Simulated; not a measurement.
## LiAu (Pm-3m): from the cell to its phonons

How does LiAu (Pm-3m) vibrate, and is this structure a minimum?

Program: an electronic-structure code. Level of theory: DFT PBEsol, scalar-relativistic, plane waves, PAW. Results are calculated unless marked as measured.

**1. Set-up**

It takes space group Pm-3m (No. 221, cubic). The conventional cell has a = 3.084 Å, b = 3.084 Å, c = 3.084 Å, α = 90.00°, β = 90.00°, γ = 90.00°. Nearest to Li lie 8 Au at 2.67 Å. Nearest to Au lie 8 Li at 2.67 Å. Farther neighbours are not listed.

**2. Bringing the structure to rest**

The cell and atoms are relaxed, since residual forces and stress would shift the frequencies.

The input, input.yaml:

```yaml
crystal:
  lattice:
    - [3.08394824, 0.0, 0.0]
    - [0.0, 3.08394824, 0.0]
    - [0.0, 0.0, 3.08394824]
  atoms:
    - { symbol: Li, position: [0.0, 0.0, 0.0] }
    - { symbol: Au, position: [0.5, 0.5, 0.5] }
kpoints:
  mp_grid: { grid: [12, 12, 12] }
hamiltonian:
  xc: pbesol
scf:
  occupations: { method: gaussian, width: 0.1 }
output:
  forces: true
  stress: true
  eigenvalues: true
relax:
  adjacent_minimum: "off"
  f_tol: 0.005
  max_steps: 80
  cell: { stress_tol: 0.05 }
```

Command:

```console
> dft run input.yaml --threads 4 --pin off --max-ram 7168MiB --backend cpu --events-out ev --progress --plain --runs-dir out
```

Numbers of over 12 decimals in the logs are rounded to 6 here.

What it wrote:

```text
Engine: dft, aarch64-unknown-linux-gnu
Pseudopotentials: kind: paw
Pseudopotential: Li, paw, valence charge 3, recommended cutoff 420 eV (normal), Li.paw
Pseudopotential: Au, paw, valence charge 19, recommended cutoff 420 eV (normal), Au.paw
Functional definition: PBEsol
  exchange = pbesol_x
  correlation = pbesol_c
Crystal: 2 atoms, lattice volume = 29.331 Å³
Basis set: ecut = 420 eV, 587 PW (Γ), exchange–correlation on 48×48×48 points (8 copies of the dense FFT grid, shifted against one another)
Bands: 15, of which v1, the nominal top of the filled ones, is band 11 counted from 1 (10 counted from 0)
Symmetry: 48 space group operations
Space group: Pm-3m (ITA 221), of the structure as read, at distance tolerance 3.1e-5 Å
k-points: 84 of 1728
Non-local potential: Li, projectors of the file, l = 0: 3, l = 1: 2, l = 2: 1
Non-local potential: Au, projectors of the file, l = 0: 3, l = 1: 2, l = 2: 2, l = 3: 1
PAW form: soft (Blöchl's): semilocal exchange-correlation on the pseudo side does not see the compensation charge
PAW frozen core: Au, regenerated for the run's functional, and the local potential with it (the file was generated under x = pbe(κ = 0.804, μ = 0.219515), c = pbe(β = 0.066725))
PAW one-centre angular grid: Li, 110 points (default); XC on 64 Gauss nodes
PAW one-centre angular grid: Au, 590 points (default); XC on 64 Gauss nodes
Initial density: superposition of atomic densities (neutral atoms: chi_scale 0, normalization atom), corrected by the library's trained network
Initial wavefunctions: pseudopotential atomic-orbital guess
Functional: x = pbesol(κ = 0.804, μ = 0.123457), c = pbesol(β = 0.046)
SCF iter   1: F=—  HF=-13211.102855 eV  |F-HF|=—  |Δ(HF+E_count)|=         —  Δρ=5.13e-3  dr2=7.49e-3  ethr=1.77e-3  ⟨swp⟩=4.7  Hψ=5707  notcnv=0
preconditioner: auto → none  [insulator: Δε(μ)=0.122 eV  Ē_g=11.214 eV  σ=0.100 eV  W_gap=0.61  n_scr=6 (ndim 8)  ℏωp=23.8 eV  f_vac=0.000  D(μ)=0.30/eV (n_scr^D=0)  ε∞_Penn≈5.5]
SCF iter   2: F=—  HF=-13211.101216 eV  |F-HF|=—  |Δ(HF+E_count)|=   1.64e-3  Δρ=2.69e-3  dr2=2.05e-3  ethr=3.40e-5  ⟨swp⟩=2.1  Hψ=2443  notcnv=0
SCF iter   3: F=—  HF=-13211.100557 eV  |F-HF|=—  |Δ(HF+E_count)|=   6.59e-4  Δρ=9.19e-4  dr2=9.99e-5  ethr=9.33e-6  ⟨swp⟩=2.0  Hψ=1749  notcnv=0
SCF iter   4: F=—  HF=-13211.100476 eV  |F-HF|=—  |Δ(HF+E_count)|=   8.14e-5  Δρ=1.64e-4  dr2=3.16e-6  ethr=4.54e-7  ⟨swp⟩=2.6  Hψ=2010  notcnv=0
iter 5 did not close the SCF: its close was put off for the readings that it lacked (scf_convergence_deferred on its scf_iter line)
SCF iter   5: F=-13211.100478 eV  HF=-13211.100478 eV  |F-HF|=4.58e-9  |Δ(HF+E_count)|=   2.23e-6  Δρ=1.38e-5  dr2=2.21e-8  ethr=1.44e-8  ⟨swp⟩=2.7  Hψ=2167  notcnv=0
SCF iter   6: F=-13211.100478 eV  HF=-13211.100478 eV  |F-HF|=3.27e-11  |Δ(HF+E_count)|=   1.33e-9  Δρ=2.91e-6  dr2=7.93e-10  ethr=1.00e-10  ⟨swp⟩=2.0  Hψ=4197  notcnv=0
SCF 1 converged in 6 iterations: F = -13211.100478 eV  dr2 = 7.93e-10
  greatest PAW one-centre occupation: 1.001 electrons in one spin orbital (limit 2), on the Au atom at site 1 (counted from 0), in its partial waves of l = 0
relax step   1: F+E_penalty+E_count = -13211.10047813 eV  Δ(F+E_penalty+E_count) = +0.000e0 eV  max|allowed force component| = 5.706e-29 eV/Å  Δτ_max = 0.0000 Å  P = -1.710 GPa  Ω = 29.331 Å³  (6 SCF iters, dr2 threshold 1.00e-7 eV, accepted)
Crystal: 2 atoms, lattice volume = 28.378 Å³
Basis set: ecut = 420 eV, 515 PW (Γ), exchange–correlation on 48×48×48 points (8 copies of the dense FFT grid, shifted against one another)
Initial density: handed on by an earlier stage of this run
Initial wavefunctions: those handed on with the density
iter 1 solved again at ethr=3.62e-5 eV; its pass at ethr=3.10e-3 eV (dr2=7.96e-3 eV) is discarded
SCF iter   1: F=—  HF=-13211.106596 eV  |F-HF|=—  |Δ(HF+E_count)|=         —  Δρ=4.05e-3  dr2=7.25e-3  ethr=3.62e-5  ⟨swp⟩=1.0  Hψ=7742  notcnv=0
preconditioner: auto → none  [insulator: Δε(μ)=0.201 eV  Ē_g=11.458 eV  σ=0.100 eV  W_gap=0.82  n_scr=6 (ndim 8)  ℏωp=24.1 eV  f_vac=0.000  D(μ)=0.23/eV (n_scr^D=0)  ε∞_Penn≈5.4]
SCF iter   2: F=—  HF=-13211.105001 eV  |F-HF|=—  |Δ(HF+E_count)|=   1.60e-3  Δρ=2.83e-3  dr2=1.91e-3  ethr=3.29e-5  ⟨swp⟩=2.0  Hψ=1749  notcnv=0
SCF iter   3: F=—  HF=-13211.104445 eV  |F-HF|=—  |Δ(HF+E_count)|=   5.56e-4  Δρ=7.12e-4  dr2=8.39e-5  ethr=8.69e-6  ⟨swp⟩=2.1  Hψ=1737  notcnv=0
SCF iter   4: F=—  HF=-13211.104416 eV  |F-HF|=—  |Δ(HF+E_count)|=   2.87e-5  Δρ=9.03e-5  dr2=6.49e-7  ethr=3.81e-7  ⟨swp⟩=2.1  Hψ=2002  notcnv=0
SCF iter   5: F=-13211.104416 eV  HF=-13211.104416 eV  |F-HF|=4.12e-9  |Δ(HF+E_count)|=   1.49e-7  Δρ=6.21e-6  dr2=6.48e-9  ethr=9.09e-10  ⟨swp⟩=5.3  Hψ=5701  notcnv=0
SCF 2 converged in 5 iterations: F = -13211.104416 eV  dr2 = 6.48e-9
relax step   2: F+E_penalty+E_count = -13211.10441612 eV  Δ(F+E_penalty+E_count) = -3.938e-3 eV  max|allowed force component| = 4.692e-30 eV/Å  Δτ_max = 0.0000 Å  P = +0.521 GPa  Ω = 28.378 Å³  energy of the carried Pulay correction = +1.571e-4 eV  (5 SCF iters, dr2 threshold 2.00e-7 eV, accepted)
Crystal: 2 atoms, lattice volume = 28.595 Å³
iter 1 solved again at ethr=1.34e-6 eV; its pass at ethr=3.10e-3 eV (dr2=2.94e-4 eV) is discarded
SCF iter   1: F=—  HF=-13211.104826 eV  |F-HF|=—  |Δ(HF+E_count)|=         —  Δρ=9.28e-4  dr2=3.86e-4  ethr=1.34e-6  ⟨swp⟩=2.2  Hψ=7212  notcnv=0
preconditioner: auto → none  [insulator: Δε(μ)=0.153 eV  Ē_g=11.464 eV  σ=0.100 eV  W_gap=0.71  n_scr=6 (ndim 8)  ℏωp=24.1 eV  f_vac=0.000  D(μ)=0.26/eV (n_scr^D=0)  ε∞_Penn≈5.4]
SCF iter   2: F=—  HF=-13211.104743 eV  |F-HF|=—  |Δ(HF+E_count)|=   8.27e-5  Δρ=6.48e-4  dr2=9.95e-5  ethr=1.34e-6  ⟨swp⟩=2.0  Hψ=1753  notcnv=0
SCF iter   3: F=—  HF=-13211.104710 eV  |F-HF|=—  |Δ(HF+E_count)|=   3.27e-5  Δρ=1.65e-4  dr2=4.78e-6  ethr=4.52e-7  ⟨swp⟩=2.2  Hψ=1812  notcnv=0
SCF iter   4: F=-13211.104708 eV  HF=-13211.104708 eV  |F-HF|=2.91e-10  |Δ(HF+E_count)|=   1.99e-6  Δρ=2.19e-5  dr2=4.03e-8  ethr=9.09e-10  ⟨swp⟩=3.4  Hψ=5280  notcnv=0
SCF 3 converged in 4 iterations: F = -13211.104708 eV  dr2 = 4.03e-8
relax step   3: F+E_penalty+E_count = -13211.10470848 eV  Δ(F+E_penalty+E_count) = -2.924e-4 eV  max|allowed force component| = 1.627e-30 eV/Å  Δτ_max = 0.0000 Å  P = -0.030 GPa  Ω = 28.595 Å³  energy of the carried Pulay correction = +1.209e-4 eV  (4 SCF iters, dr2 threshold 2.00e-7 eV, accepted)
Initial wavefunctions: pseudopotential atomic-orbital guess (no wavefunctions were taken with the density)
iter 1 solved again at ethr=4.93e-9 eV; its pass at ethr=3.10e-3 eV (dr2=1.09e-6 eV) is discarded
SCF iter   1: F=—  HF=-13211.104578 eV  |F-HF|=—  |Δ(HF+E_count)|=         —  Δρ=5.08e-5  dr2=1.10e-7  ethr=4.93e-9  ⟨swp⟩=3.8  Hψ=9584  notcnv=0
preconditioner: auto → none  [insulator: Δε(μ)=0.159 eV  Ē_g=11.452 eV  σ=0.100 eV  W_gap=0.72  n_scr=6 (ndim 8)  ℏωp=24.1 eV  f_vac=0.000  D(μ)=0.25/eV (n_scr^D=0)  ε∞_Penn≈5.4]
SCF iter   2: F=—  HF=-13211.104581 eV  |F-HF|=—  |Δ(HF+E_count)|=   2.89e-6  Δρ=2.50e-5  dr2=2.73e-8  ethr=4.99e-10  ⟨swp⟩=1.9  Hψ=2050  notcnv=0
SCF iter   3: F=—  HF=-13211.104581 eV  |F-HF|=—  |Δ(HF+E_count)|=   2.53e-8  Δρ=4.38e-6  dr2=6.55e-9  ethr=1.24e-10  ⟨swp⟩=2.3  Hψ=1790  notcnv=0
SCF iter   4: F=—  HF=-13211.104581 eV  |F-HF|=—  |Δ(HF+E_count)|=   1.73e-9  Δρ=9.28e-7  dr2=9.07e-11  ethr=2.98e-11  ⟨swp⟩=2.1  Hψ=1780  notcnv=0
SCF iter   5: F=-13211.104581 eV  HF=-13211.104581 eV  |F-HF|=7.28e-12  |Δ(HF+E_count)|=  2.55e-11  Δρ=1.40e-7  dr2=2.77e-12  ethr=1.00e-12  ⟨swp⟩=5.1  Hψ=4912  notcnv=0
SCF 4 converged in 5 iterations: F = -13211.104581 eV  dr2 = 2.77e-12
relax step   4: F+E_penalty+E_count = -13211.10458119 eV  Δ(F+E_penalty+E_count) = +1.273e-4 eV  max|allowed force component| = 8.431e-30 eV/Å  Δτ_max = 0.0000 Å  P = -0.029 GPa  Ω = 28.595 Å³  stress off target by 2.89e-2 GPa  SCF on the basis re-selected at this cell (its energy is not comparable with the rows above)  (5 SCF iters)
basis re-selected at this cell: Δ(F+E_penalty+E_count) = +1.273e-4 eV, ΔP = +0.002 GPa vs the last step (what re-selecting the basis moved, of the pressure what is left beyond the Pulay correction that the steps carried, after the strain that the cell walked since its last selection, with what the two solves' SCF thresholds leave and, on support functions, any second-order correction that the steps lacked; it is no m [...]
SCF converged after 5 iterations
Free energy (F): -13211.104581 eV
Harris-Foulkes:  -13211.104581 eV  (|F-HF|=7.28e-12)
Internal energy: -13211.103322 eV  (E = F + TS)
E sigma→0 (E₀):  -13211.103952 eV
Entropy (-TS):   -0.001259 eV (-0.630 meV/atom)
Fermi energy:    13.259793 eV
--- Per-component energies (eV) ---
  E_band       = -399.212833
  E_kinetic    = 628.553811
  E_local      = -2339.906421  (includes V_loc(G=0)·N_el)
  E_nonlocal   = 42.987019
  E_hartree    = 967.118836
  E_xc         = -238.155515
  E_vxc        = -289.623848  (∫ρ·V_xc dr)
  E_paw        = -9585.040286  (= ΣΔE_a)
  E_vpaw       = -375.462435  (= ΣTr[D̂ρ^β])
  E_aug_tail   = 0.001424  (compensation charges beyond the density's cutoff)
  E_ewald      = -2686.971668
  E_core_change = 0.309479  (= ΣΔE_core)
  E_smearing   = -0.001259  (= −TS)
  E_closure    = 0.000000  (closes the sum)
  Σ components = -13211.104581   (vs F -13211.104581, Δ=0.00e0)
--- Forces (eV/Å), atoms counted from 1 ---
  atom   1  Li     0.00000000    -0.00000000     0.00000000
  atom   2  Au    -0.00000000     0.00000000    -0.00000000
  max |Σ_I F_I| component: 1.68e-29 eV/Å
--- Stress (GPa, compression-positive) ---
       -0.028878       0.000000      -0.000000
        0.000000      -0.028878      -0.000000
        0.000000      -0.000000      -0.028878
  P = ⅓ Tr σ = -0.0289 GPa (-0.289 kbar)
--- Band table (eV; the first three rows and the last of 84) ---
  k-point 0: bands = [... 7 lower, 7.7444, 10.2067, 10.2067, 10.2067, 20.4168, 20.4168, 20.4168, 27.0431]
  k-point 1: bands = [... 7 lower, 7.8185, 10.1316, 10.1316, 10.2129, 19.8111, 20.6237, 20.6237, 26.8667]
  k-point 2: bands = [... 7 lower, 8.0668, 9.9351, 9.9351, 10.2297, 18.4401, 21.2149, 21.2149, 26.4072]
  k-point 83: bands = [... 7 lower, 7.7434, 11.0786, 11.0786, 17.7430, 17.7430, 17.7430, 18.9258, 21.5026]
--- Relaxed structure (3 steps of the walk, 3 accepted, 1 SCFs on fresh bases) ---
  F+E_penalty+E_count = -13211.10458119 eV   max|allowed force component| = 8.431e-30 eV/Å   (the final SCF, on the basis selected at the relaxed cell)
  cell:  # Å, volume = 28.5947 Å³
    - [3.057936, 0, 0]
    - [0, 3.057936, 0]
    - [0, 0, 3.057936]
  atoms:
    - { symbol: Li, position: [0, 0, 0] }
    - { symbol: Au, position: [0.5, 0.5, 0.5] }
```

It took 8.5 s on 4 threads of Arm Neoverse N1, shared host; peak memory 0.34 GiB; 18 s of CPU time.

Step by step:

```csv
step,energy less that of the first step (eV),largest force component (eV/Å),pressure (GPa),volume (Å³)
1,0.0000,0.0000,-1.71,29.33
2,-0.0039,0.0000,0.52,28.38
3,-0.0042,0.0000,-0.03,28.59
4*,-0.0041,0.0000,-0.03,28.59
```

Relaxation steps marked * repeat the geometry before them on a plane-wave basis chosen anew for their cell, so energy and pressure can jump there.

The run keeps the 48 symmetry operations that it works with, so distortions that break them were not tested.

```csv
"conventional cell, symmetrised",before,after,change
a (Å),3.084,3.058,-0.8 %
b (Å),3.084,3.058,-0.8 %
c (Å),3.084,3.058,-0.8 %
volume (Å³/atom),14.67,14.30,-2.5 %
```

Final coordinates:

```cif
data_structure
_symmetry_space_group_name_H-M 'P 1'
_symmetry_Int_Tables_number 1
_cell_length_a 3.0579
_cell_length_b 3.0579
_cell_length_c 3.0579
_cell_angle_alpha 90.000
_cell_angle_beta 90.000
_cell_angle_gamma 90.000
_cell_volume 28.59
loop_
_atom_site_label
_atom_site_type_symbol
_atom_site_fract_x
_atom_site_fract_y
_atom_site_fract_z
_atom_site_occupancy
Li1 Li 0.00000 0.00000 0.00000 1
Au2 Au 0.50000 0.50000 0.50000 1
```

Numbers from this step:

```
pressure          : -0.02888 GPa
volume per atom   : 14.30 Å³
gap on the k-mesh : 0 eV
```

In this step the volume went from 14.67 to 14.30 Å³/atom.

**3. Tight relaxation**

Phonons need a cell at rest on their own settings, so the relaxation is repeated with tight tolerances on forces and stress on the k mesh and occupations of the first response run.

input.yaml, the sections that differ from step 2:

```yaml
crystal:
  lattice:
    - [3.0579359412, 0.0, 0.0]
    - [0.0, 3.0579359412, 0.0]
    - [0.0, 0.0, 3.0579359412]
  atoms:
    - { symbol: Li, position: [0.0, 0.0, 0.0] }
    - { symbol: Au, position: [0.5, 0.5, 0.5] }
scf:
  occupations: { method: methfessel_paxton, width: 0.15 }
relax:
  adjacent_minimum: "off"
  f_tol: 0.001
  max_steps: 60
  cell: { stress_tol: 0.01 }
# kpoints, hamiltonian, output: as in step 2
```

What it wrote:

```text
[...]
Crystal: 2 atoms, lattice volume = 28.595 Å³
Basis set: ecut = 420 eV, 587 PW (Γ), exchange–correlation on 48×48×48 points (8 copies of the dense FFT grid, shifted against one another)
Bands: 15, of which v1, the nominal top of the filled ones, is band 11 counted from 1 (10 counted from 0)
Symmetry: 48 space group operations
[...]
k-points: 84 of 1728
[...]
k-point 83: bands = [... 7 lower, 7.7477, 11.0850, 11.0850, 17.7494, 17.7494, 17.7494, 18.9350, 21.5102]
--- Relaxed structure (2 steps of the walk, 2 accepted, 1 SCFs on fresh bases) ---
[...]
cell:  # Å, volume = 28.5856 Å³
    - [3.057613, 0, 0.0]
    - [0, 3.057613, 0.0]
    - [0.0, 0.0, 3.057613]
  atoms:
    - { symbol: Li, position: [0.0, 0, 0] }
    - { symbol: Au, position: [0.5, 0.5, 0.5] }
[key lines of the parts left out:]
SCF converged after 4 iterations
Free energy (F): -13211.103670 eV
Fermi energy:    13.268812 eV
P = ⅓ Tr σ = 0.0035 GPa (0.035 kbar)
```

Elapsed: 6 s, on 4 threads; peak memory 0.33 GiB; 13 s of CPU time.

Little changed from the start: no atom moved by 0.005 Å and no cell edge by 0.1 %.

This step gave:

| Quantity | Value |
| --- | --- |
| pressure | 0.003533 GPa |
| volume per atom | 14.29 Å³ |

The forces vanish by symmetry and the pressure is 0.004 GPa, within the tolerances set. The cell now holds 14.29 Å³/atom.

**4. Linear response at the zone centre**

The zone centre comes first: it holds the modes that light can see, as far as symmetry allows. No field response is asked, since the mesh shows no gap.

input.yaml, the sections that differ from step 3:

```yaml
crystal:
  lattice:
    - [3.0576134474, 0.0, 0.0]
    - [0.0, 3.0576134474, 0.0]
    - [0.0, 0.0, 3.0576134474]
  atoms:
    - { symbol: Li, position: [0.0, 0.0, 0.0] }
    - { symbol: Au, position: [0.5, 0.5, 0.5] }
output:
  eigenvalues: true
phonons:
  method: dfpt
# kpoints, hamiltonian, scf: as in step 3
# relax: removed
```

What it wrote:

```text
[...]
Crystal: 2 atoms, lattice volume = 28.586 Å³
Basis set: ecut = 420 eV, 587 PW (Γ), exchange–correlation on 48×48×48 points (8 copies of the dense FFT grid, shifted against one another)
Bands: 15, of which v1, the nominal top of the filled ones, is band 11 counted from 1 (10 counted from 0)
Symmetry: 48 space group operations
k-points: 196 of 1728 (irreducible under 8 space group operations, time reversal used)
[...]
SCF iter   1: F=—  HF=-13211.105897 eV  |F-HF|=—  |Δ(HF+E_count)|=         —  Δρ=5.03e-3  dr2=6.82e-3  ethr=1.77e-3  ⟨swp⟩=4.3  Hψ=13147  notcnv=0
[...]
SCF iter   7: F=-13211.103670 eV  HF=-13211.103670 eV  |F-HF|=1.09e-11  |Δ(HF+E_count)|=  4.55e-11  S|Δr|=    0.00e0  Δρ=1.93e-7  dr2=2.03e-12  ethr=1.00e-12  ⟨swp⟩=4.3  Hψ=13832  notcnv=0
SCF 1 converged in 7 iterations: F = -13211.103670 eV  dr2 = 2.03e-12
[...]
DFPT response loops at Γ: preconditioner auto → Kerker (q_TF=auto, 2.612 Å⁻¹) (partly filled bands, converged f_vac=0.000); β = 1.00, the filter's whole step (`scf.mixing.beta` (0.50) is not read by the response loops under this deck's `scf.mixing.preconditioner`; to damp them name `kerker` or `kerker_dos`, under which they read `scf.mixing.beta`, and type it under 1.00, their step now; both keys bind the ground state too); Broyden in place of MSR1
SCF converged after 7 iterations
[...]
Free energy (F): -13211.103670 eV
[...]
Internal energy: -13211.104375 eV  (E = F + TS)
E sigma→0 (E₀):  -13211.103847 eV
Entropy (-TS):   0.000705 eV (0.352 meV/atom)
Fermi energy:    13.268812 eV
[...]
--- Band table (eV; the first three rows and the last of 196) ---
  k-point 0: bands = [... 7 lower, 7.7489, 10.2126, 10.2126, 10.2126, 20.4232, 20.4232, 20.4232, 27.0514]
  k-point 1: bands = [... 7 lower, 7.8230, 10.1374, 10.1374, 10.2188, 19.8176, 20.6302, 20.6302, 26.8748]
  k-point 2: bands = [... 7 lower, 8.0714, 9.9408, 9.9408, 10.2356, 18.4466, 21.2216, 21.2216, 26.4148]
  k-point 195: bands = [... 7 lower, 7.7477, 11.0850, 11.0850, 17.7494, 17.7494, 17.7494, 18.9350, 21.5102]
--- Phonons (Γ-DFPT): 2 representative perturbations + reference, on 196 of 1728 k-points (Σ response iterations 7) ---
  k mesh reduced under 8 symmetry operations, with k and −k counted as one. Each operation leaves every solved perturbation unchanged. A smaller set is not used because it would not reduce the number of displacements times k-points to solve
  ASR residual: 1.622e-4 → 0.000e0 eV/Å²; symmetrization residual: 2.705e-7 eV/Å²
  ASR residual per site (eV/Å²): 3.40e-7 1.62e-4
  Γ frequencies (cm⁻¹): 0.00 0.00 0.00 358.43 358.43 358.43
  non-analytic LO–TO correction: not included (Born effective charges unavailable; polar crystals: no LO–TO splitting at Γ)
```

It took 18 s on 4 threads; peak memory 0.51 GiB; 44 s of CPU time.

Numbers from this step:

| Property | Result |
| --- | --- |
| sum-rule residual before enforcement | 1.62e-4 eV/Å² |
| point group | m-3m |
| highest optical mode at the zone centre (no LO-TO term) | 358.4 cm⁻¹ |
| lowest optical zone-centre mode | 358.4 cm⁻¹ |

Patterns of degenerate modes are one choice out of their space. The modes at Γ (shares of kinetic energy by element, %):

```csv
mode,frequency (cm⁻¹),symmetry,Li %,Au %
1,0.0,acoustic,3,97
2,0.0,acoustic,3,97
3,0.0,acoustic,3,97
4,358.4,T1u,97,3
5,358.4,T1u,97,3
6,358.4,T1u,97,3
```

Displacements in mode 6 (358.4 cm⁻¹), the largest set to 1:
```
Li1  0.00  0.00  1.00
Au2  0.00  0.00 -0.04
```

Before it was imposed, the acoustic sum rule was missed by 1.6e-4 eV/Å². Small misses are needed for a sound result but don't prove that mesh and cutoff are converged. The lowest optical mode is real, 358 cm⁻¹.

[end of part 1 of 2]

[Logs are printed without paths, hosts, clocks, repeated set-up lines and the standing remarks that a program may print on its own settings, such as how far it seeks lower states.]

[Hosts, paths, dates, database ids (printed as entryN), source tags and the programs' standing remarks are cut or masked in the printed files.]
